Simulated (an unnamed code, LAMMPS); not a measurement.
**What do other settings change for liquid Na2CO3 at 1100 K (108 atoms)?**

Density of this cell: 1.99 g/cm³. The cell holds 108 atoms: 18 C, 54 O and 36 Na. Its edges and angles: a = 11.684 Å, b = 11.684 Å, c = 11.684 Å, α = 90.0°, β = 90.0°, γ = 90.0°. 36 Na+, 18 CO3 2- placed at random, at 1.99 g/cm³; overlaps pushed apart, then 10 ps at 1500 K with harmonic planar carbonate ions with charges +1 on C and -1 on O; Joung-Cheatham ions (J. Phys. Chem. B 112, 9020 (2008)); charges of ions scaled by 0.8. Snapshot after 20 ps at 1100 K and fixed volume.

Geometry: as built.

Reference run: Kohn-Sham DFT, PBE, PAW (set soft_2), plane waves (unnamed code), cutoff 420 eV, Γ point, fixed occupations.

| Item | Value |
| --- | --- |
| r.m.s. force component | 2.58 eV/Å |
| pressure | 7.909 GPa |
| gap (highest filled to lowest empty level) | 2.108 eV |
| SCF cycles | 10 |
| time | 4 s on 1 × NVIDIA H100 80GB HBM3 with 6 threads of AMD EPYC 7R13 (Zen 3), shared host |

**Question.** The same geometry is run again with each of these changes. How far do the results move, and how long does each run take?
- functional HSE06
- functional r2SCAN (500 eV)
- functional LDA
- functional PBE0
- functional PBEsol
- functional B3LYP
- scf.mixing.algorithm = "broyden", scf.mixing.beta = 0.7 and scf.mixing.ndim = 2

Each row is set against the plane-wave reference (Kohn-Sham DFT, PBE, PAW (set soft_2), plane waves; r.m.s. force component 2.58 eV/Å). Energies are set beside the reference only for runs with its functional, potentials and electron count. Times are for 1 × NVIDIA H100 80GB HBM3 with 6 threads of AMD EPYC 7R13 (Zen 3), shared host. The reference's time includes grids, which some other runs skip.

| run | Δ force, r.m.s. (meV/Å) | share of r.m.s. force (%) | Δ energy (meV/atom) | Δ pressure (GPa) | Δ gap (eV) | cycles | time | host memory (GiB) | planned on the GPU (GiB) |
| --- | --- | --- | --- | --- | --- | --- | --- | --- | --- |
| reference | - | - | - | - | - | 10 | 4 s | 1.2 | 4.7 |
| functional HSE06 | 420 | 16.3 | - | -3.01 | 1.66 | 18 | 46 s | 4.4 | 5.3 |
| functional r2SCAN (500 eV) | 226 | 8.76 | - | -2.67 | 0.557 | 10 | 5 s | 1.5 | 5.5 |
| functional LDA | 328 | 12.7 | - | -4.86 | -0.206 | 11 | 3.9 s | 1.1 | 4.7 |
| functional PBE0 | 422 | 16.4 | - | -3.05 | 2.43 | 20 | 47 s | 4.4 | 5.3 |
| functional PBEsol | 119 | 4.63 | - | -1.69 | -0.0086 | 11 | 3.4 s | 1.2 | 4.7 |
| functional B3LYP | 322 | 12.5 | - | -2.13 | 1.94 | 17 | 46 s | 4.4 | 5.3 |
| scf.mixing.algorithm = "broyden", scf.mixing.beta = 0.7 and scf.mixing.ndim = 2 | 0.016 | 6.0e-4 | 0 | 0 | 0 | 14 | 4.6 s | 1.2 | 4.6 |

Among the changes of functional, dispersion, potentials or spin set against this reference, functional PBE0 moves the forces most, by 422 meV/Å r.m.s. (16 %). The setting scf.mixing.algorithm = "broyden", scf.mixing.beta = 0.7 and scf.mixing.ndim = 2 changes forces by 0.016 meV/Å r.m.s. The gap changes by +1.66 eV with HSE06. 

[Hosts, paths, dates, database ids (printed as entryN), source tags and the programs' standing remarks are cut or masked in the printed files.]
